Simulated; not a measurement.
# CdHClO sheet: optical absorption

A sheet has no bulk dielectric constant, so the results for CdHClO are given per area.

Method: DFT, PBE, plane-wave PAW, default files, scalar-relativistic, independent-particle optical response without local fields.

**1. The structure**

The cell holds 4 atoms: 1 Cd, 1 Cl, 1 O and 1 H. Cell: a = 3.665 Å, b = 3.665 Å, c = 30.689 Å, α = 90.0°, β = 90.0°, γ = 60.0°. It derives from CdHClO. One layer cut from layered CdHClO. Vacuum lies along c. The height across the vacuum is the one that the program set for its solve, not the one typed.

**2. Relaxation**

The structure was built or cut out here, so it is relaxed before any spectrum is computed.

This step: DFT, PBE, plane-wave PAW, default files, scalar-relativistic, relaxation.

Contents of input.yaml:

```yaml
crystal:
  lattice:
    - [3.6648, 0.0, 0.0]
    - [1.8324, 3.1738099, 0.0]
    - [0.0, 0.0, 19.44460935]
  atoms:
    - { symbol: Cd, position: [0.0, 0.0, 0.49803225] }
    - { symbol: Cl, position: [0.33333333, 0.33333333, 0.41142508] }
    - { symbol: O, position: [0.66666667, 0.66666667, 0.54080181] }
    - { symbol: H, position: [0.66666667, 0.66666667, 0.58857492] }
  periodic: [true, true, false]
kpoints:
  mp_grid: { grid: [8, 8, 1] }
scf:
  occupations: { method: fermi_dirac, width: 0.05 }
hamiltonian:
  xc: pbe
  pseudopotentials: { kind: paw }
output:
  forces: true
  stress: true
relax:
  f_tol: 0.02
  max_steps: 50
  cell: {}
```

The run is started by

```
$ dft run input.yaml --threads 4 --pin off --max-ram 8192MiB --backend cpu --events-out ev --progress --plain --runs-dir out
```

Numbers of over 12 decimals in the logs are rounded to 6 here.

The program printed:

```text
Warning: crystal.periodic: the lattice vector that does not repeat stood 0.000° off the slab's normal, 19.445 Å along it as the deck builds it. The run solves the slab on a vector along the normal, 30.689 Å long, with every atom where it was (on the deck's vector they left 16.00 Å outside them, and the widest stretch free of ions among them is 1.68 Å). A fractional position that the run reports is one of the run's ce [...]
crystal.periodic: the lattice vector that does not repeat stood 0.000° off the slab's normal, 19.445 Å along it as the deck builds it. The run solves the slab on a vector along the normal, 30.689 Å long, with every atom where it was (on the deck's vector they left 16.00 Å outside them, and the widest stretch free of ions among them is 1.68 Å). A fractional position that the run reports is one of the run's cell, which [...]
Engine: dft, x86_64-unknown-linux-gnu
Pseudopotentials: kind: paw
Pseudopotential: Cd, paw, valence charge 20, recommended cutoff 420 eV (normal), Cd.paw
Pseudopotential: Cl, paw, valence charge 7, recommended cutoff 420 eV (normal), Cl.paw
Pseudopotential: O, paw, valence charge 6, recommended cutoff 420 eV (normal), O.paw
Pseudopotential: H, paw, valence charge 1, recommended cutoff 420 eV (normal), H.paw
Functional definition: PBE
  parameter kappa = 0.804
  parameter beta = 0.066725
  exchange = pbe_x(kappa = kappa, mu = beta*pi^2/3)
  correlation = pbe_c(beta = beta)
Crystal: 4 atoms, lattice volume = 356.958 Å³
Basis set: ecut = 420 eV, 6943 PW (Γ), exchange–correlation on 50×50×432 points (8 copies of the dense FFT grid, shifted against one another)
Bands: 21, of which v1, the nominal top of the filled ones, is band 17 counted from 1 (16 counted from 0)
Symmetry: 6 space group operations
Space group: P3m1 (ITA 156), of the structure as read, at distance tolerance 7.1e-5 Å
k-points: 10 of 64 (time reversal used)
Non-local potential: Cd, projectors of the file, l = 0: 3, l = 1: 2, l = 2: 2, l = 3: 1
Non-local potential: Cl, projectors of the file, l = 0: 2, l = 1: 2, l = 2: 2
Non-local potential: O, projectors of the file, l = 0: 2, l = 1: 2, l = 2: 1
Non-local potential: H, projectors of the file, l = 0: 2, l = 1: 1
PAW form: soft (Blöchl's): semilocal exchange-correlation on the pseudo side does not see the compensation charge
PAW one-centre angular grid: Cd, 590 points (default); XC on 64 Gauss nodes
PAW one-centre angular grid: Cl, 110 points (default); XC on 64 Gauss nodes
PAW one-centre angular grid: O, 110 points (default); XC on 64 Gauss nodes
PAW one-centre angular grid: H, 110 points (default); XC on 64 Gauss nodes
Initial density: superposition of atomic densities (neutral atoms: chi_scale 0, normalization atom), corrected by the library's trained network
Initial wavefunctions: pseudopotential atomic-orbital guess
Functional: x = pbe(κ = 0.804, μ = 0.219515), c = pbe(β = 0.066725)
SCF iter   1: F=—  HF=-9918.664792 eV  |F-HF|=—  |Δ(HF+E_count)|=         —  Δρ=1.37e-3  dr2=9.85e-3  ethr=1.77e-3  ⟨swp⟩=11.3  Hψ=1466  notcnv=0
preconditioner: auto → Resta (q_TF=auto, 1.844 Å⁻¹)  ε∞=1.8  [insulator: Δε(μ)=1.331 eV  Ē_g=11.378 eV  σ=0.050 eV  W_gap=1.00  n_scr=18 (ndim 8)  ℏωp=10.0 eV  f_vac=0.802  D(μ)=0.00/eV (n_scr^D=0)  ε∞_Penn≈1.8  vacuum switching on, ρ_ref=9.4e-3 e/Å³]
SCF iter   2: F=—  HF=-9918.663298 eV  |F-HF|=—  |Δ(HF+E_count)|=   1.49e-3  Δρ=7.01e-4  dr2=2.69e-3  ethr=2.90e-5  ⟨swp⟩=3.2  Hψ=596  notcnv=0
SCF iter   3: F=—  HF=-9918.663373 eV  |F-HF|=—  |Δ(HF+E_count)|=   7.54e-5  Δρ=4.80e-4  dr2=1.59e-3  ethr=7.91e-6  ⟨swp⟩=2.3  Hψ=371  notcnv=0
SCF iter   4: F=—  HF=-9918.663097 eV  |F-HF|=—  |Δ(HF+E_count)|=   2.76e-4  Δρ=1.32e-4  dr2=6.80e-5  ethr=4.67e-6  ⟨swp⟩=3.3  Hψ=420  notcnv=0
SCF iter   5: F=—  HF=-9918.663143 eV  |F-HF|=—  |Δ(HF+E_count)|=   4.60e-5  Δρ=3.97e-5  dr2=5.05e-6  ethr=2.00e-7  ⟨swp⟩=3.0  Hψ=378  notcnv=0
SCF iter   6: F=—  HF=-9918.663145 eV  |F-HF|=—  |Δ(HF+E_count)|=   2.08e-6  Δρ=1.84e-5  dr2=1.03e-6  ethr=1.48e-8  ⟨swp⟩=2.7  Hψ=398  notcnv=0
SCF iter   7: F=-9918.663146 eV  HF=-9918.663146 eV  |F-HF|=4.44e-8  |Δ(HF+E_count)|=   1.09e-6  Δρ=4.41e-6  dr2=6.94e-8  ethr=2.94e-10  ⟨swp⟩=5.2  Hψ=1116  notcnv=0
SCF 1 converged in 7 iterations: F = -9918.663146 eV  dr2 = 6.94e-8
  greatest PAW one-centre occupation: 1.000 electrons in one spin orbital (limit 2), on the Cd atom at site 0 (counted from 0), in its partial waves of l = 0
relax step   1: F+E_penalty+E_count = -9918.66314646 eV  Δ(F+E_penalty+E_count) = +0.000e0 eV  max|allowed force component| = 2.452e0 eV/Å  Δτ_max = 0.0000 Å  P = +1.991 N/m  Ω = 356.958 Å³  fix = [c, alpha, beta]  reactions: c +0.000 N/m  (7 SCF iters, dr2 threshold 1.00e-7 eV, accepted)
Crystal: 4 atoms, lattice volume = 360.690 Å³
Basis set: ecut = 420 eV, 7051 PW (Γ), exchange–correlation on 50×50×432 points (8 copies of the dense FFT grid, shifted against one another)
Initial density: handed on by an earlier stage of this run
Initial wavefunctions: those handed on with the density
iter 1 solved again at ethr=1.59e-3 eV; its pass at ethr=3.10e-3 eV (dr2=5.42e-1 eV) is discarded
SCF iter   1: F=—  HF=-9919.026310 eV  |F-HF|=—  |Δ(HF+E_count)|=         —  Δρ=8.77e-3  dr2=5.53e-1  ethr=1.59e-3  ⟨swp⟩=1.5  Hψ=1462  notcnv=0
preconditioner: auto → none  [insulator: Δε(μ)=1.472 eV  Ē_g=11.038 eV  σ=0.050 eV  W_gap=1.00  n_scr=16 (ndim 8)  ℏωp=10.0 eV  f_vac=0.804  D(μ)=0.00/eV (n_scr^D=0)  ε∞_Penn≈1.8]
SCF iter   2: F=—  HF=-9919.003021 eV  |F-HF|=—  |Δ(HF+E_count)|=   2.33e-2  Δρ=5.72e-3  dr2=4.65e-1  ethr=1.59e-3  ⟨swp⟩=6.5  Hψ=846  notcnv=0  defer=1
SCF iter   3: F=—  HF=-9918.891403 eV  |F-HF|=—  |Δ(HF+E_count)|=   1.12e-1  Δρ=2.83e-3  dr2=1.22e-2  ethr=1.37e-3  ⟨swp⟩=4.5  Hψ=500  notcnv=0
SCF iter   4: F=—  HF=-9918.892464 eV  |F-HF|=—  |Δ(HF+E_count)|=   1.06e-3  Δρ=1.45e-3  dr2=4.14e-3  ethr=3.59e-5  ⟨swp⟩=3.0  Hψ=455  notcnv=0
SCF iter   5: F=—  HF=-9918.892295 eV  |F-HF|=—  |Δ(HF+E_count)|=   1.69e-4  Δρ=4.24e-4  dr2=3.31e-4  ethr=1.22e-5  ⟨swp⟩=2.0  Hψ=338  notcnv=0
SCF iter   6: F=—  HF=-9918.892421 eV  |F-HF|=—  |Δ(HF+E_count)|=   1.26e-4  Δρ=1.45e-4  dr2=5.50e-5  ethr=9.74e-7  ⟨swp⟩=3.5  Hψ=432  notcnv=0
SCF iter   7: F=—  HF=-9918.892423 eV  |F-HF|=—  |Δ(HF+E_count)|=   1.94e-6  Δρ=3.78e-5  dr2=4.50e-6  ethr=1.62e-7  ⟨swp⟩=2.4  Hψ=354  notcnv=0
SCF iter   8: F=—  HF=-9918.892423 eV  |F-HF|=—  |Δ(HF+E_count)|=   4.01e-7  Δρ=9.57e-6  dr2=6.41e-7  ethr=1.32e-8  ⟨swp⟩=3.0  Hψ=398  notcnv=0
[...]
Crystal: 4 atoms, lattice volume = 364.739 Å³
Basis set: ecut = 420 eV, 7147 PW (Γ), exchange–correlation on 50×50×432 points (8 copies of the dense FFT grid, shifted against one another)
iter 1 solved again at ethr=5.39e-5 eV; its pass at ethr=3.10e-3 eV (dr2=1.83e-2 eV) is discarded
SCF iter   1: F=—  HF=-9918.906851 eV  |F-HF|=—  |Δ(HF+E_count)|=         —  Δρ=1.56e-3  dr2=1.85e-2  ethr=5.39e-5  ⟨swp⟩=2.3  Hψ=1350  notcnv=0
preconditioner: auto → none  [insulator: Δε(μ)=2.682 eV  Ē_g=11.764 eV  σ=0.050 eV  W_gap=1.00  n_scr=16 (ndim 8)  ℏωp=9.9 eV  f_vac=0.805  D(μ)=0.00/eV (n_scr^D=0)  ε∞_Penn≈1.7]
SCF iter   2: F=—  HF=-9918.906550 eV  |F-HF|=—  |Δ(HF+E_count)|=   3.01e-4  Δρ=1.56e-3  dr2=2.05e-2  ethr=5.39e-5  ⟨swp⟩=3.5  Hψ=503  notcnv=0
SCF iter   3: F=—  HF=-9918.902057 eV  |F-HF|=—  |Δ(HF+E_count)|=   4.49e-3  Δρ=4.39e-4  dr2=2.97e-4  ethr=5.39e-5  ⟨swp⟩=2.5  Hψ=391  notcnv=0
SCF iter   4: F=—  HF=-9918.902272 eV  |F-HF|=—  |Δ(HF+E_count)|=   2.15e-4  Δρ=1.76e-4  dr2=6.65e-5  ethr=8.72e-7  ⟨swp⟩=3.1  Hψ=442  notcnv=0
SCF iter   5: F=—  HF=-9918.902270 eV  |F-HF|=—  |Δ(HF+E_count)|=   1.83e-6  Δρ=6.19e-5  dr2=5.06e-6  ethr=1.96e-7  ⟨swp⟩=2.8  Hψ=345  notcnv=0
SCF iter   6: F=—  HF=-9918.902272 eV  |F-HF|=—  |Δ(HF+E_count)|=   1.80e-6  Δρ=1.42e-5  dr2=9.24e-7  ethr=1.49e-8  ⟨swp⟩=3.3  Hψ=484  notcnv=0
SCF iter   7: F=-9918.902272 eV  HF=-9918.902272 eV  |F-HF|=4.62e-8  |Δ(HF+E_count)|=   1.81e-7  Δρ=5.67e-6  dr2=9.77e-8  ethr=1.18e-9  ⟨swp⟩=6.1  Hψ=903  notcnv=0
SCF 3 converged in 7 iterations: F = -9918.902272 eV  dr2 = 9.77e-8
relax step   3: F+E_penalty+E_count = -9918.90227169 eV  Δ(F+E_penalty+E_count) = -9.848e-3 eV  max|allowed force component| = 1.193e-1 eV/Å  Δτ_max = 0.0269 Å  P = +0.209 N/m  Ω = 364.739 Å³  energy of the carried Pulay correction = -2.576e-3 eV  fix = [c, alpha, beta]  reactions: c +0.000 N/m  (7 SCF iters, dr2 threshold 4.00e-7 eV, accepted)
[...]
relax step   4: F+E_penalty+E_count = -9918.90233500 eV  Δ(F+E_penalty+E_count) = -6.331e-5 eV  max|allowed force component| = 1.751e-2 eV/Å  Δτ_max = 0.0093 Å  P = +0.092 N/m  Ω = 366.844 Å³  energy of the carried Pulay correction = -3.263e-3 eV  fix = [c, alpha, beta]  reactions: c +0.000 N/m  (6 SCF iters, dr2 threshold 4.00e-7 eV, accepted)
[...]
relax step   5: F+E_penalty+E_count = -9918.90217414 eV  Δ(F+E_penalty+E_count) = +1.609e-4 eV  max|allowed force component| = 1.518e-2 eV/Å  Δτ_max = 0.0012 Å  P = +0.004 N/m  Ω = 367.611 Å³  energy of the carried Pulay correction = -3.513e-3 eV  fix = [c, alpha, beta]  reactions: c +0.000 N/m  (6 SCF iters, dr2 threshold 1.17e-8 eV, accepted)
[...]
relax step   6: F+E_penalty+E_count = -9918.90634161 eV  Δ(F+E_penalty+E_count) = -4.167e-3 eV  max|allowed force component| = 1.672e-2 eV/Å  Δτ_max = 0.0000 Å  P = +0.060 N/m  Ω = 367.611 Å³  fix = [c, alpha, beta]  reactions: c +0.000 N/m  stress off target by 5.96e-2 N/m on what of the cell is left free  SCF on the basis re-selected at this cell (its energy is not comparable with the rows above)  (8 SCF iters)
[...]
relax step   7: F+E_penalty+E_count = -9918.90611936 eV  Δ(F+E_penalty+E_count) = +2.222e-4 eV  max|allowed force component| = 4.441e-3 eV/Å  Δτ_max = 0.0034 Å  P = +0.004 N/m  Ω = 368.482 Å³  energy of the carried Pulay correction = -2.834e-4 eV  fix = [c, alpha, beta]  reactions: c +0.000 N/m  (6 SCF iters, dr2 threshold 4.92e-9 eV, accepted)
iter 1 solved again at ethr=2.08e-6 eV; its pass at ethr=3.10e-3 eV (dr2=7.09e-4 eV) is discarded
SCF iter   1: F=—  HF=-9918.906120 eV  |F-HF|=—  |Δ(HF+E_count)|=         —  Δρ=1.37e-5  dr2=4.87e-8  ethr=2.08e-6  ⟨swp⟩=4.0  Hψ=2087  notcnv=0
eigensolver tolerance schedule: the retry pair's looser diagonalisation over-reported the residual by 14551.69 of it (diagonalisation noise at an unbounded share of the residual, at the tolerance the schedule requests for it); recorded, not acted on — ethr = c·dr2/N_el stays at c = 1.0e-1
preconditioner: auto → none  [insulator: Δε(μ)=2.563 eV  Ē_g=11.626 eV  σ=0.050 eV  W_gap=1.00  n_scr=16 (ndim 8)  ℏωp=9.9 eV  f_vac=0.805  D(μ)=0.00/eV (n_scr^D=0)  ε∞_Penn≈1.7]
SCF iter   2: F=—  HF=-9918.906336 eV  |F-HF|=—  |Δ(HF+E_count)|=   2.16e-4  Δρ=6.74e-6  dr2=2.87e-8  ethr=1.43e-10  ⟨swp⟩=4.9  Hψ=704  notcnv=0
SCF iter   3: F=—  HF=-9918.906377 eV  |F-HF|=—  |Δ(HF+E_count)|=   4.09e-5  Δρ=3.94e-6  dr2=6.79e-9  ethr=8.45e-11  ⟨swp⟩=2.7  Hψ=362  notcnv=0
SCF iter   4: F=—  HF=-9918.906402 eV  |F-HF|=—  |Δ(HF+E_count)|=   2.56e-5  Δρ=1.88e-6  dr2=3.80e-9  ethr=2.00e-11  ⟨swp⟩=3.5  Hψ=415  notcnv=0
SCF iter   5: F=—  HF=-9918.906413 eV  |F-HF|=—  |Δ(HF+E_count)|=   1.08e-5  Δρ=5.59e-7  dr2=3.23e-10  ethr=1.12e-11  ⟨swp⟩=2.4  Hψ=343  notcnv=0
SCF iter   6: F=—  HF=-9918.906415 eV  |F-HF|=—  |Δ(HF+E_count)|=   1.85e-6  Δρ=2.00e-7  dr2=7.55e-11  ethr=1.00e-12  ⟨swp⟩=2.8  Hψ=354  notcnv=0
SCF iter   7: F=-9918.906415 eV  HF=-9918.906415 eV  |F-HF|=8.51e-8  |Δ(HF+E_count)|=   3.87e-7  Δρ=7.23e-8  dr2=9.30e-12  ethr=1.00e-12  ⟨swp⟩=9.0  Hψ=1229  notcnv=0
SCF 8 converged in 7 iterations: F = -9918.906415 eV  dr2 = 9.30e-12
relax step   8: F+E_penalty+E_count = -9918.90641547 eV  Δ(F+E_penalty+E_count) = -2.961e-4 eV  max|allowed force component| = 4.604e-3 eV/Å  Δτ_max = 0.0000 Å  P = +0.006 N/m  Ω = 368.482 Å³  fix = [c, alpha, beta]  reactions: c +0.000 N/m  stress off target by 6.14e-3 N/m on what of the cell is left free  SCF on the basis re-selected at this cell (its energy is not comparable with the rows above)  (7 SCF iters)
basis re-selected at this cell: Δ(F+E_penalty+E_count) = -2.961e-4 eV, ΔP = +0.002 N/m vs the last step (what re-selecting the basis moved, of the pressure what is left beyond the Pulay correction that the steps carried, after the strain that the cell walked since its last selection, with what the two solves' SCF thresholds leave and, on support functions, any second-order correction that the steps lacked; it is no m [...]
SCF converged after 7 iterations
Free energy (F): -9918.906415 eV
Harris-Foulkes:  -9918.906415 eV  (|F-HF|=8.51e-8)
Internal energy: -9918.906415 eV  (E = F + TS)
E sigma→0 (E₀):  -9918.906415 eV
Fermi energy:    -4.849330 eV
--- Per-component energies (eV) ---
  E_band       = -922.904901
  E_kinetic    = 853.585379
  E_local      = -61104.833774  (includes V_loc(G=0)·N_el)
  E_nonlocal   = 114.108859
  E_hartree    = 30119.117233
  E_xc         = -364.974554
  E_vxc        = -447.110234  (∫ρ·V_xc dr)
  E_paw        = -4903.380592  (= ΣΔE_a)
  E_vpaw       = -576.891284  (= ΣTr[D̂ρ^β])
  E_aug_tail   = 0.001286  (compensation charges beyond the density's cutoff)
  E_ewald      = 25367.469750
  E_smearing   = -0.000000  (= −TS)
  E_closure    = -0.000000  (closes the sum)
  Σ components = -9918.906415   (vs F -9918.906415, Δ=0.00e0)
--- Forces (eV/Å), atoms counted from 1 ---
  atom   1  Cd    -0.00000000     0.00000000     0.00054069
  atom   2  Cl     0.00000000     0.00000000    -0.00140574
  atom   3  O      0.00000000    -0.00000000     0.00460458
  atom   4  H     -0.00000000    -0.00000000    -0.00373841
  max |Σ_I F_I| component: 1.12e-6 eV/Å
--- 2D stress c σ (N/m, compression-positive) ---
        0.006142      -0.000000      -0.000000
       -0.000000       0.006142      -0.000000
       -0.000000      -0.000000       0.000000
  P = ½ c Tr σ = 0.0061 N/m
--- Relaxed structure (6 steps of the walk, 6 accepted, 2 SCFs on fresh bases) ---
  F+E_penalty+E_count = -9918.90641547 eV   max|allowed force component| = 4.604e-3 eV/Å   (the final SCF, on the basis selected at the relaxed cell)
  cell:  # Å, volume = 368.4818 Å³
    - [3.723487, 0, 0]
    - [1.861743, 3.224634, 0]
    - [0, 0, 30.689219]
  atoms:
    - { symbol: Cd, position: [6.0213922465375174e-18, 4.9150498451543675e-17, 0.310482] }
    - { symbol: Cl, position: [0.333333, 0.333333, 0.261037] }
    - { symbol: O, position: [0.666667, 0.666667, 0.344326] }
    - { symbol: H, position: [0.666667, 0.666667, 0.375955] }
```

It took 16 s on 4 threads of Intel Xeon Platinum 8259CL at 2.50GHz (Skylake/Cascade Lake), shared host; peak memory 0.68 GiB; 58 s of CPU time.

With the open boundary the program solves in a cell lengthened to 30.7 Å along the normal; volumes below are of that cell.

Step by step:

```
step  energy less that of the first step (eV)  largest force component (eV/Å)  volume (Å³)
   1                                   0.0000                          2.4522       356.96
   2                                  -0.2293                          0.5373       360.69
   3                                  -0.2391                          0.1193       364.74
   4                                  -0.2392                          0.0175       366.84
   5                                  -0.2390                          0.0152       367.61
  6*                                  -0.2432                          0.0167       367.61
   7                                  -0.2430                          0.0044       368.48
  8*                                  -0.2433                          0.0046       368.48
```

Relaxation steps marked * repeat the geometry before them on a plane-wave basis chosen anew for their cell, so energy and pressure can jump there.

The run keeps the 6 symmetry operations that it works with, so distortions that break them were not tested.

| cell as run | before | after | change |
| --- | --- | --- | --- |
| a (Å) | 3.665 | 3.723 | +1.6 % |
| b (Å) | 3.665 | 3.723 | +1.6 % |

The atoms that moved most (Å, along periodic axes as changes of fractional coordinates times the final cell, across vacuum about the mean position):

```csv
atom,dx,dy,dz,length
Cd1,0.000,0.000,-0.156,0.156
H4,0.000,0.000,0.093,0.093
O3,0.000,0.000,0.051,0.051
Cl2,0.000,0.000,0.011,0.011
```

Final coordinates:

```xyz
4
Lattice="3.7235 0.0000 0.0000 1.8617 3.2246 0.0000 0.0000 0.0000 30.6892" Properties=species:S:1:pos:R:3
Cd    0.0000    0.0000    9.5284
Cl    1.8617    1.0749    8.0110
O     3.7235    2.1498   10.5671
H     3.7235    2.1498   11.5378
```

The relaxation ends with a largest force component of 0.0046 eV/Å.

[end of part 1 of 2]

[Logs are printed without paths, hosts, clocks, repeated set-up lines and the standing remarks that a program may print on its own settings, such as how far it seeks lower states.]

[Hosts, paths, dates, database ids (printed as entryN), source tags and the programs' standing remarks are cut or masked in the printed files.]
